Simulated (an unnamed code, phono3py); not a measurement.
# AlAs (F-43m): thermal conductivity with phono3py, part 3 of 5

The second- and third-order constants of AlAs come from an earlier supercell run; what does phono3py make of them?

What experiment has found for this phase:
- thermal conductivity 98 W/m/K near room temperature (given in “Combining the AFLOW GIBBS and Elastic Libraries to efficiently and robustly screen thermo-mechanical properties of solids”, 2017, arXiv:1611.05714)

phono3py 4.10.0; DFT LDA, scalar-relativistic, plane waves, PAW; phono3py on the unnamed code's force constants.

So far, κ at 300 K (W/m/K): step 2 (relaxation-time solution) 76.5; step 9 (q-mesh of the transport sums 17×17×17) 74.9; step 10 (q-mesh of the transport sums 23×23×23) 79.6; step 12 (boundary mean free path 0.01 micrometre) 5.65; step 13 (boundary mean free path 1 micrometre) 56.1.

### Step 14. Direct solution of the linearised equation, third order supercell 3×3×3, supercell 6×6×6

Solving the linearised equation directly keeps the heat that normal processes pass on between modes; it is dearer, so the mesh may be smaller.

Contents of phono3py.yaml:

```yaml
phono3py:
  version: "4.10.0"
  frequency_unit_conversion_factor: 15.633302
  symmetry_tolerance: 1.00000e-05

physical_unit:
  atomic_mass: "AMU"
  length: "angstrom"

space_group:
  type: "F-43m"
  number: 216
  Hall_symbol: "F -4 2 3"

primitive_matrix:
- [  1.000000000000000,  0.000000000000000,  0.000000000000000 ]
- [  0.000000000000000,  1.000000000000000,  0.000000000000000 ]
- [  0.000000000000000,  0.000000000000000,  1.000000000000000 ]

supercell_matrix:
- [   3,   0,   0 ]
- [   0,   3,   0 ]
- [   0,   0,   3 ]

# [primitive_cell block left out]
unit_cell:
  lattice:
  - [     0.000000000000000,     2.814544499800000,     2.814544499800000 ] # a
  - [     2.814544499800000,     0.000000000000000,     2.814544499800000 ] # b
  - [     2.814544499800000,     2.814544499800000,     0.000000000000000 ] # c
  points:
  - symbol: Al # 1
    coordinates: [  0.000000000000000,  0.000000000000000,  0.000000000000000 ]
    mass: 26.981538
    reduced_to: 1
  - symbol: As # 2
    coordinates: [  0.250000000000000,  0.250000000000000,  0.250000000000000 ]
    mass: 74.921595
    reduced_to: 2

# [supercell block left out]
phonon_supercell_matrix:
- [   6,   0,   0 ]
- [   0,   6,   0 ]
- [   0,   0,   6 ]

# [phonon_primitive_cell block left out]
# [phonon_supercell block left out]
nac:
  born_effective_charge:
  - # 1 (Al)
    - [  2.148061507413876,  0.000000000000000,  0.000000000000000 ]
    - [  0.000000000000000,  2.148061507413876,  0.000000000000000 ]
    - [  0.000000000000000,  0.000000000000000,  2.148061507413876 ]
  - # 2 (As)
    - [ -2.148061507413876,  0.000000000000000,  0.000000000000000 ]
    - [  0.000000000000000, -2.148061507413876,  0.000000000000000 ]
    - [  0.000000000000000,  0.000000000000000, -2.148061507413876 ]
  dielectric_constant:
    - [  9.442739924587883,  0.000000000000000,  0.000000000000000 ]
    - [  0.000000000000000,  9.442739924587887,  0.000000000000000 ]
    - [  0.000000000000000,  0.000000000000000,  9.442739924587887 ]
  unit_conversion_factor: 14.399645
```

The run is started by

```bash
phono3py phono3py.yaml --mesh 13 13 13 --lbte --isotope --ts 100 300 600
```

Output:

```text
[banner, memory and clock lines left out]
Rust backend (phonors) using rayon (4 threads).
Running in phono3py.load mode.
Spglib version 2.8.0
----------------------------- General settings -----------------------------
Run mode: conductivity-LBTE
HDF5 data compression filter: gzip
Crystal structure was read from "phono3py.yaml".
Supercell (dim): [3 3 3]
Phonon supercell (dim-fc2): [6 6 6]
Primitive matrix:
  [1. 0. 0.]
  [0. 1. 0.]
  [0. 0. 1.]
Spacegroup: F-43m (216)
Use -v option to watch primitive cell, unit cell, and supercell structures.
NAC parameters were read from "phono3py.yaml".
fc3 was read from "fc3.hdf5".
fc2 was read from "fc2.hdf5".
----------------------------- Force constants ------------------------------
Max drift of fc3: 0.00000000 (zzz) 0.00000000 (zzz) 0.00000000 (zzz)
Max drift of fc2: -0.00000000 (zz) -0.00000000 (zz)
--------------------------- Calculation settings ---------------------------
Non-analytical term correction (NAC): True
NAC unit conversion factor:  14.39964
BZ integration: Tetrahedron-method
Temperatures: 100.0  300.0  600.0
Cutoff frequency: 0.01
Mesh sampling: [ 13 13 13 ]
Generating grid system ... [ 13 13 13 ]
fc3-r2q-transformation over three atoms: True
--------------------------- Phonon calculations ----------------------------
  PRB 50, 13035(R) (1994), PRB 55, 10355 (1997)
  G-cutoff distance: 1.17, Number of G-points: 307, Lambda: 0.37
Running harmonic phonon calculations...
------------------- Lattice thermal conductivity (LBTE) -------------------
Running heat capacity calculations...
Running velocity calculations...
Running isotope scattering calculations with tetrahedron method...
======================= Grid point 0 (1/84) =======================
q-point: ( 0.00  0.00  0.00)
Boundary mean free path (millimeter): 1000.000
Mass variance parameters: 0.00e+00 0.00e+00
Number of triplets: 84
Frequency     group velocity (x, y, z)     |gv|
   0.000   (   0.000    0.000    0.000)    0.000
   0.000   (   0.000    0.000    0.000)    0.000
   0.000   (   0.000    0.000    0.000)    0.000
  10.751   (   0.000    0.000    0.000)    0.000
  10.751   (   0.000    0.000    0.000)    0.000
  10.751   (  -0.000    0.000    0.000)    0.000
======================= Grid point 1 (2/84) =======================
q-point: ( 0.08  0.00  0.00)
Boundary mean free path (millimeter): 1000.000
Mass variance parameters: 0.00e+00 0.00e+00
Number of triplets: 231
Frequency     group velocity (x, y, z)     |gv|
   0.680   ( -16.017   16.017   16.017)   27.742
   0.680   ( -16.017   16.017   16.017)   27.742
   1.488   ( -35.196   35.196   35.196)   60.962
  10.711   (   1.890   -1.890   -1.890)    3.273
  10.711   (   1.890   -1.890   -1.890)    3.273
  11.814   (   1.032   -1.032   -1.032)    1.787
[81 grid points left out]
======================= Grid point 605 (84/84) =======================
q-point: ( 0.69  0.46  0.23)
Boundary mean free path (millimeter): 1000.000
Mass variance parameters: 0.00e+00 0.00e+00
Number of triplets: 595
Frequency     group velocity (x, y, z)     |gv|
   3.619   (  -0.000    1.055    9.023)    9.084
   3.946   (  -0.000    6.316   -2.789)    6.904
   5.813   (   0.000   -1.737    1.960)    2.619
   9.995   (  -0.000    1.025    4.131)    4.256
  10.175   (  -0.000    3.815   -8.323)    9.156
  10.259   (   0.000   -9.933    0.186)    9.935
=================== End of collection of collisions ===================
- Collision matrix shape (1, 3, 84, 6, 3, 84, 6, 3)
- Averaging collision matrix elements by phonon degeneracy [0.019s]
- Making collision matrix symmetric (Rust) [0.003s]
Diagonalize by scipy.linalg.lapack.dsyev sum=2.0e+00 d=4.4e-16 [3.772s]
Pinv by ignoring 528/1512 dims under abs(eig)<1.0e-08 (np.dot) [0.002s]
----------- Thermal conductivity (W/m-k) with tetrahedron method -----------
#  T(K)        xx         yy         zz         yz         xz         xy
  100.0     295.910    295.910    295.910     -0.000      0.000      0.000
  (RTA)     302.090    302.090    302.090     -0.000      0.000      0.000
Diagonalize by scipy.linalg.lapack.dsyev sum=5.6e+00 d=-8.9e-16 [3.512s]
Pinv by ignoring 528/1512 dims under abs(eig)<1.0e-08 (np.dot) [0.002s]
#  T(K)        xx         yy         zz         yz         xz         xy
  300.0      76.023     76.023     76.023     -0.000      0.000      0.000
  (RTA)      77.912     77.912     77.912     -0.000      0.000      0.000
Diagonalize by scipy.linalg.lapack.dsyev sum=1.1e+01 d=-1.8e-15 [3.661s]
Pinv by ignoring 528/1512 dims under abs(eig)<1.0e-08 (np.dot) [0.003s]
#  T(K)        xx         yy         zz         yz         xz         xy
  600.0      37.175     37.175     37.175     -0.000      0.000      0.000
  (RTA)      38.055     38.055     38.055     -0.000      0.000      0.000
Thermal conductivity related properties were written into
"kappa-m131313.hdf5".
Eigenvalues of collision matrix were written into "coleigs-m131313.hdf5"
Summary of calculation was written in "phono3py.yaml".
```

Run time: 18 s. Hardware: 4 threads of Arm Neoverse V2, shared host; peak memory 0.29 GiB; 30 s of CPU time.

This step gave:

| Item | Value |
| --- | --- |
| κ at 300 K | 76.02 W/m/K |
| κ xx, yy, zz at 300 K | 76.02, 76.02, 76.02 W/m/K |

W/m/K. Kappa, by row:

| T (K) | xx | yy | zz | yz | xz | xy | RTA mean |
| --- | --- | --- | --- | --- | --- | --- | --- |
| 100 | 295.9 | 295.9 | 295.9 | 0 | 0 | 0 | 302.1 |
| 300 | 76.02 | 76.02 | 76.02 | 0 | 0 | 0 | 77.91 |
| 600 | 37.17 | 37.17 | 37.17 | 0 | 0 | 0 | 38.05 |

On this mesh the direct solution gives 76.0 W/(m K) at 300 K, against 77.9 in the relaxation-time approximation.

### Step 15. Adding coherences, third order supercell 3×3×3, supercell 6×6×6

Close branches can carry heat by tunnelling between them, which the particle picture leaves out.

phono3py.yaml is that of step 14.

The run is started by

```bash
phono3py phono3py.yaml --mesh 19 19 19 --br --isotope --tt smm19 --ts 100 150 200 300 400 500 600 800
```

Output:

```text
[banner, memory and clock lines left out]
Rust backend (phonors) using rayon (4 threads).
Running in phono3py.load mode.
Spglib version 2.8.0
----------------------------- General settings -----------------------------
Run mode: conductivity-RTA
HDF5 data compression filter: gzip
Crystal structure was read from "phono3py.yaml".
Supercell (dim): [3 3 3]
Phonon supercell (dim-fc2): [6 6 6]
Primitive matrix:
  [1. 0. 0.]
  [0. 1. 0.]
  [0. 0. 1.]
Spacegroup: F-43m (216)
Use -v option to watch primitive cell, unit cell, and supercell structures.
NAC parameters were read from "phono3py.yaml".
fc3 was read from "fc3.hdf5".
fc2 was read from "fc2.hdf5".
----------------------------- Force constants ------------------------------
Max drift of fc3: 0.00000000 (zzz) 0.00000000 (zzz) 0.00000000 (zzz)
Max drift of fc2: -0.00000000 (zz) -0.00000000 (zz)
--------------------------- Calculation settings ---------------------------
Non-analytical term correction (NAC): True
NAC unit conversion factor:  14.39964
BZ integration: Tetrahedron-method
Temperature:  100.0  150.0  200.0  300.0  400.0 ... 800.0
Cutoff frequency: 0.01
Mesh sampling: [ 19 19 19 ]
Generating grid system ... [ 19 19 19 ]
fc3-r2q-transformation over three atoms: True
Optional transport type: SMM19
--------------------------- Phonon calculations ----------------------------
  PRB 50, 13035(R) (1994), PRB 55, 10355 (1997)
  G-cutoff distance: 1.17, Number of G-points: 307, Lambda: 0.37
Running harmonic phonon calculations...
-------------------- Lattice thermal conductivity (RTA) --------------------
Running heat capacity calculations...
Running velocity calculations...
Running isotope scattering calculations with tetrahedron method...
======================= Grid point 0 (1/220) =======================
q-point: ( 0.00  0.00  0.00)
Boundary mean free path (millimeter): 1000.000
Mass variance parameters: 0.00e+00 0.00e+00
Number of triplets: 220
Frequency     group velocity (x, y, z)     |gv|
   0.000   (   0.000    0.000    0.000)    0.000
   0.000   (   0.000    0.000    0.000)    0.000
   0.000   (   0.000    0.000    0.000)    0.000
  10.751   (  -0.000    0.000    0.000)    0.000
  10.751   (   0.000   -0.000   -0.000)    0.000
  10.751   (   0.000   -0.000   -0.000)    0.000
======================= Grid point 1 (2/220) =======================
q-point: ( 0.05  0.00  0.00)
Boundary mean free path (millimeter): 1000.000
Mass variance parameters: 0.00e+00 0.00e+00
Number of triplets: 670
Frequency     group velocity (x, y, z)     |gv|
   0.469   ( -16.473   16.473   16.473)   28.532
   0.469   ( -16.473   16.473   16.473)   28.532
   1.026   ( -36.046   36.046   36.046)   62.433
  10.732   (   1.357   -1.357   -1.357)    2.350
  10.732   (   1.357   -1.357   -1.357)    2.350
  11.825   (   0.619   -0.619   -0.619)    1.072
[217 grid points left out]
======================= Grid point 1647 (220/220) =======================
q-point: (-0.26  0.47  0.21)
Boundary mean free path (millimeter): 1000.000
Mass variance parameters: 0.00e+00 0.00e+00
Number of triplets: 1810
Frequency     group velocity (x, y, z)     |gv|
   3.641   (  10.204    4.464   -0.000)   11.138
   3.959   (  -5.458    1.109    0.000)    5.570
   5.819   (   0.379   -2.165    0.000)    2.198
  10.024   (   4.691   -0.371   -0.000)    4.705
  10.118   (  -3.026    5.749   -0.000)    6.497
  10.262   (  -4.230   -8.715    0.000)    9.687
=================== End of collection of collisions ===================
----------- Thermal conductivity (W/m-k) with tetrahedron method -----------
#          T(K)        xx         yy         zz         yz         xz         xy
K_intra   100.0     300.965    300.965    300.965     -0.000     -0.000      0.000
K_intra   150.0     169.614    169.614    169.614     -0.000     -0.000      0.000
K_intra   200.0     119.645    119.645    119.645     -0.000      0.000      0.000
K_intra   300.0      76.516     76.516     76.516     -0.000      0.000      0.000
K_intra   400.0      56.616     56.616     56.616     -0.000      0.000      0.000
K_intra   500.0      45.022     45.022     45.022     -0.000      0.000      0.000
K_intra   600.0      37.400     37.400     37.400     -0.000      0.000      0.000
K_intra   800.0      27.963     27.963     27.963     -0.000      0.000      0.000

K_inter   100.0       1.482      1.482      1.482     -0.000      0.000      0.000
K_inter   150.0       0.837      0.837      0.837     -0.000      0.000      0.000
K_inter   200.0       0.599      0.599      0.599     -0.000      0.000      0.000
K_inter   300.0       0.410      0.410      0.410     -0.000      0.000      0.000
K_inter   400.0       0.326      0.326      0.326     -0.000      0.000      0.000
K_inter   500.0       0.275      0.275      0.275     -0.000      0.000      0.000
K_inter   600.0       0.241      0.241      0.241     -0.000      0.000      0.000
K_inter   800.0       0.199      0.199      0.199     -0.000      0.000      0.000

K_TOT     100.0     302.447    302.447    302.447     -0.000     -0.000      0.000
K_TOT     150.0     170.451    170.451    170.451     -0.000     -0.000      0.000
K_TOT     200.0     120.244    120.244    120.244     -0.000      0.000      0.000
K_TOT     300.0      76.926     76.926     76.926     -0.000      0.000      0.000
K_TOT     400.0      56.942     56.942     56.942     -0.000      0.000      0.000
K_TOT     500.0      45.298     45.298     45.298     -0.000      0.000      0.000
K_TOT     600.0      37.641     37.641     37.641     -0.000      0.000      0.000
K_TOT     800.0      28.162     28.162     28.162     -0.000      0.000      0.000

Thermal conductivity related properties were written into
"kappa-m191919.hdf5".
Summary of calculation was written in "phono3py.yaml".
```

Wall time 39 s (4 threads); peak memory 0.29 GiB; 2.4 min of CPU time.

Numbers from this step:

- κ at 300 K: 76.93 W/m/K
- κ xx, yy, zz at 300 K: 76.93, 76.93, 76.93 W/m/K

W/m/K. Kappa, by row:

| T (K) | xx | yy | zz | yz | xz | xy | intra mean | inter mean |
| --- | --- | --- | --- | --- | --- | --- | --- | --- |
| 100 | 302.4 | 302.4 | 302.4 | 0 | 0 | 0 | 301 | 1.482 |
| 150 | 170.5 | 170.5 | 170.5 | 0 | 0 | 0 | 169.6 | 0.8369 |
| 200 | 120.2 | 120.2 | 120.2 | 0 | 0 | 0 | 119.6 | 0.599 |
| 300 | 76.93 | 76.93 | 76.93 | 0 | 0 | 0 | 76.52 | 0.4101 |
| 400 | 56.94 | 56.94 | 56.94 | 0 | 0 | 0 | 56.62 | 0.3256 |
| 500 | 45.3 | 45.3 | 45.3 | 0 | 0 | 0 | 45.02 | 0.2753 |
| 600 | 37.64 | 37.64 | 37.64 | 0 | 0 | 0 | 37.4 | 0.2413 |
| 800 | 28.16 | 28.16 | 28.16 | 0 | 0 | 0 | 27.96 | 0.1987 |

κ at 300 K goes from 76.5 in the base run to 76.9 W/(m K).

### Step 16. Gaussian smearing, third order supercell 3×3×3, supercell 6×6×6

A Gaussian replaces the tetrahedron method for energy conservation; its width must match the mesh.

phono3py.yaml is that of step 15.

The run is started by

```bash
phono3py phono3py.yaml --mesh 19 19 19 --br --isotope --sigma 0.03 --ts 100 300 600
```

Output:

```text
[banner, memory and clock lines left out]
Rust backend (phonors) using rayon (4 threads).
Running in phono3py.load mode.
Spglib version 2.8.0
----------------------------- General settings -----------------------------
Run mode: conductivity-RTA
HDF5 data compression filter: gzip
Crystal structure was read from "phono3py.yaml".
Supercell (dim): [3 3 3]
Phonon supercell (dim-fc2): [6 6 6]
Primitive matrix:
  [1. 0. 0.]
  [0. 1. 0.]
  [0. 0. 1.]
Spacegroup: F-43m (216)
Use -v option to watch primitive cell, unit cell, and supercell structures.
NAC parameters were read from "phono3py.yaml".
fc3 was read from "fc3.hdf5".
fc2 was read from "fc2.hdf5".
----------------------------- Force constants ------------------------------
Max drift of fc3: 0.00000000 (zzz) 0.00000000 (zzz) 0.00000000 (zzz)
Max drift of fc2: -0.00000000 (zz) -0.00000000 (zz)
--------------------------- Calculation settings ---------------------------
Non-analytical term correction (NAC): True
NAC unit conversion factor:  14.39964
BZ integration: Smearing=0.03
Temperature:  100.0  300.0  600.0
Cutoff frequency: 0.01
Mesh sampling: [ 19 19 19 ]
Generating grid system ... [ 19 19 19 ]
fc3-r2q-transformation over three atoms: True
--------------------------- Phonon calculations ----------------------------
  PRB 50, 13035(R) (1994), PRB 55, 10355 (1997)
  G-cutoff distance: 1.17, Number of G-points: 307, Lambda: 0.37
Running harmonic phonon calculations...
-------------------- Lattice thermal conductivity (RTA) --------------------
Running heat capacity calculations...
Running velocity calculations...
Running isotope scattering calculations sigma=0.03...
======================= Grid point 0 (1/220) =======================
q-point: ( 0.00  0.00  0.00)
Boundary mean free path (millimeter): 1000.000
Mass variance parameters: 0.00e+00 0.00e+00
Number of triplets: 220
Frequency     group velocity (x, y, z)     |gv|
   0.000   (   0.000    0.000    0.000)    0.000
   0.000   (   0.000    0.000    0.000)    0.000
   0.000   (   0.000    0.000    0.000)    0.000
  10.751   (   0.000    0.000    0.000)    0.000
  10.751   (   0.000    0.000    0.000)    0.000
  10.751   (  -0.000    0.000    0.000)    0.000
======================= Grid point 1 (2/220) =======================
q-point: ( 0.05  0.00  0.00)
Boundary mean free path (millimeter): 1000.000
Mass variance parameters: 0.00e+00 0.00e+00
Number of triplets: 670
Frequency     group velocity (x, y, z)     |gv|
   0.469   ( -16.473   16.473   16.473)   28.532
   0.469   ( -16.473   16.473   16.473)   28.532
   1.026   ( -36.046   36.046   36.046)   62.433
  10.732   (   1.357   -1.357   -1.357)    2.350
  10.732   (   1.357   -1.357   -1.357)    2.350
  11.825   (   0.619   -0.619   -0.619)    1.072
[217 grid points left out]
======================= Grid point 1647 (220/220) =======================
q-point: (-0.26  0.47  0.21)
Boundary mean free path (millimeter): 1000.000
Mass variance parameters: 0.00e+00 0.00e+00
Number of triplets: 1810
Frequency     group velocity (x, y, z)     |gv|
   3.641   (  10.204    4.464   -0.000)   11.138
   3.959   (  -5.458    1.109    0.000)    5.570
   5.819   (   0.379   -2.165    0.000)    2.198
  10.024   (   4.691   -0.371   -0.000)    4.705
  10.118   (  -3.026    5.749   -0.000)    6.497
  10.262   (  -4.230   -8.715    0.000)    9.687
=================== End of collection of collisions ===================
----------- Thermal conductivity (W/m-k) for sigma=0.03 -----------
#  T(K)        xx         yy         zz         yz         xz         xy
  100.0     304.247    304.247    304.247     -0.000     -0.000      0.000
  300.0      76.569     76.569     76.569     -0.000      0.000      0.000
  600.0      37.386     37.386     37.386     -0.000      0.000      0.000

Thermal conductivity related properties and sigma 0.03
were written into "kappa-m191919-s0.03.hdf5".
Summary of calculation was written in "phono3py.yaml".
```

Run time: 34 s. Hardware: 4 threads; peak memory 0.29 GiB; 2.1 min of CPU time.

Numbers from this step:

| Property | Result |
| --- | --- |
| κ at 300 K | 76.57 W/m/K |
| κ xx, yy, zz at 300 K | 76.57, 76.57, 76.57 W/m/K |

W/m/K. Kappa, by row:

| T (K) | xx | yy | zz | yz | xz | xy |
| --- | --- | --- | --- | --- | --- | --- |
| 100 | 304.2 | 304.2 | 304.2 | 0 | 0 | 0 |
| 300 | 76.57 | 76.57 | 76.57 | 0 | 0 | 0 |
| 600 | 37.39 | 37.39 | 37.39 | 0 | 0 | 0 |

With a width of 0.03 THz κ at 300 K is 76.6 W/(m K), +0.1 % from the tetrahedron value.

### Step 17. Gaussian smearing, third order supercell 3×3×3, supercell 6×6×6 (run 2)

A Gaussian replaces the tetrahedron method for energy conservation; its width must match the mesh.

phono3py.yaml is that of step 16.

The run is started by

```bash
phono3py phono3py.yaml --mesh 19 19 19 --br --isotope --sigma 0.4 --ts 100 300 600
```

Output:

```text
[banner, memory and clock lines left out]
Rust backend (phonors) using rayon (4 threads).
Running in phono3py.load mode.
Spglib version 2.8.0
----------------------------- General settings -----------------------------
Run mode: conductivity-RTA
HDF5 data compression filter: gzip
Crystal structure was read from "phono3py.yaml".
Supercell (dim): [3 3 3]
Phonon supercell (dim-fc2): [6 6 6]
Primitive matrix:
  [1. 0. 0.]
  [0. 1. 0.]
  [0. 0. 1.]
Spacegroup: F-43m (216)
Use -v option to watch primitive cell, unit cell, and supercell structures.
[...]
10.118   (  -3.026    5.749   -0.000)    6.497
  10.262   (  -4.230   -8.715    0.000)    9.687
=================== End of collection of collisions ===================
----------- Thermal conductivity (W/m-k) for sigma=0.4 -----------
#  T(K)        xx         yy         zz         yz         xz         xy
  100.0     258.864    258.864    258.864     -0.000     -0.000      0.000
  300.0      66.961     66.961     66.961     -0.000      0.000      0.000
  600.0      32.608     32.608     32.608     -0.000      0.000      0.000

Thermal conductivity related properties and sigma 0.4
were written into "kappa-m191919-s0.4.hdf5".
Summary of calculation was written in "phono3py.yaml".
```

The job ended after 34 s (4 threads; peak memory 0.29 GiB).

Numbers from this step:

* κ at 300 K: 66.96 W/m/K
* κ xx, yy, zz at 300 K: 66.96, 66.96, 66.96 W/m/K

W/m/K. Kappa, by row:

| T (K) | xx | yy | zz | yz | xz | xy |
| --- | --- | --- | --- | --- | --- | --- |
| 100 | 258.9 | 258.9 | 258.9 | 0 | 0 | 0 |
| 300 | 66.96 | 66.96 | 66.96 | 0 | 0 | 0 |
| 600 | 32.61 | 32.61 | 32.61 | 0 | 0 | 0 |

With a width of 0.4 THz κ at 300 K is 67.0 W/(m K), -12.5 % from the tetrahedron value; a width this large blurs energy conservation.

Between step 16 and this run (sigma 0.4 THz) the value for the κ at 300 K moves from 76.6 W/m/K to 67.0 W/m/K (-13 %).

(Part 3 of 5 ends here.)

[Logs are printed without paths, hosts, clocks, repeated set-up lines and the standing remarks that a program may print on its own settings, such as how far it seeks lower states.]

[Hosts, paths, dates, database ids (printed as entryN), source tags and the programs' standing remarks are cut or masked in the printed files.]

[A step with changed settings may run another functional than the one named; its input shows which.]

[Pressures of single members of a volume series are the stress at the run's cutoff; with an incomplete basis they can lie off −dE/dV of the same runs, and they are not shown converged.]
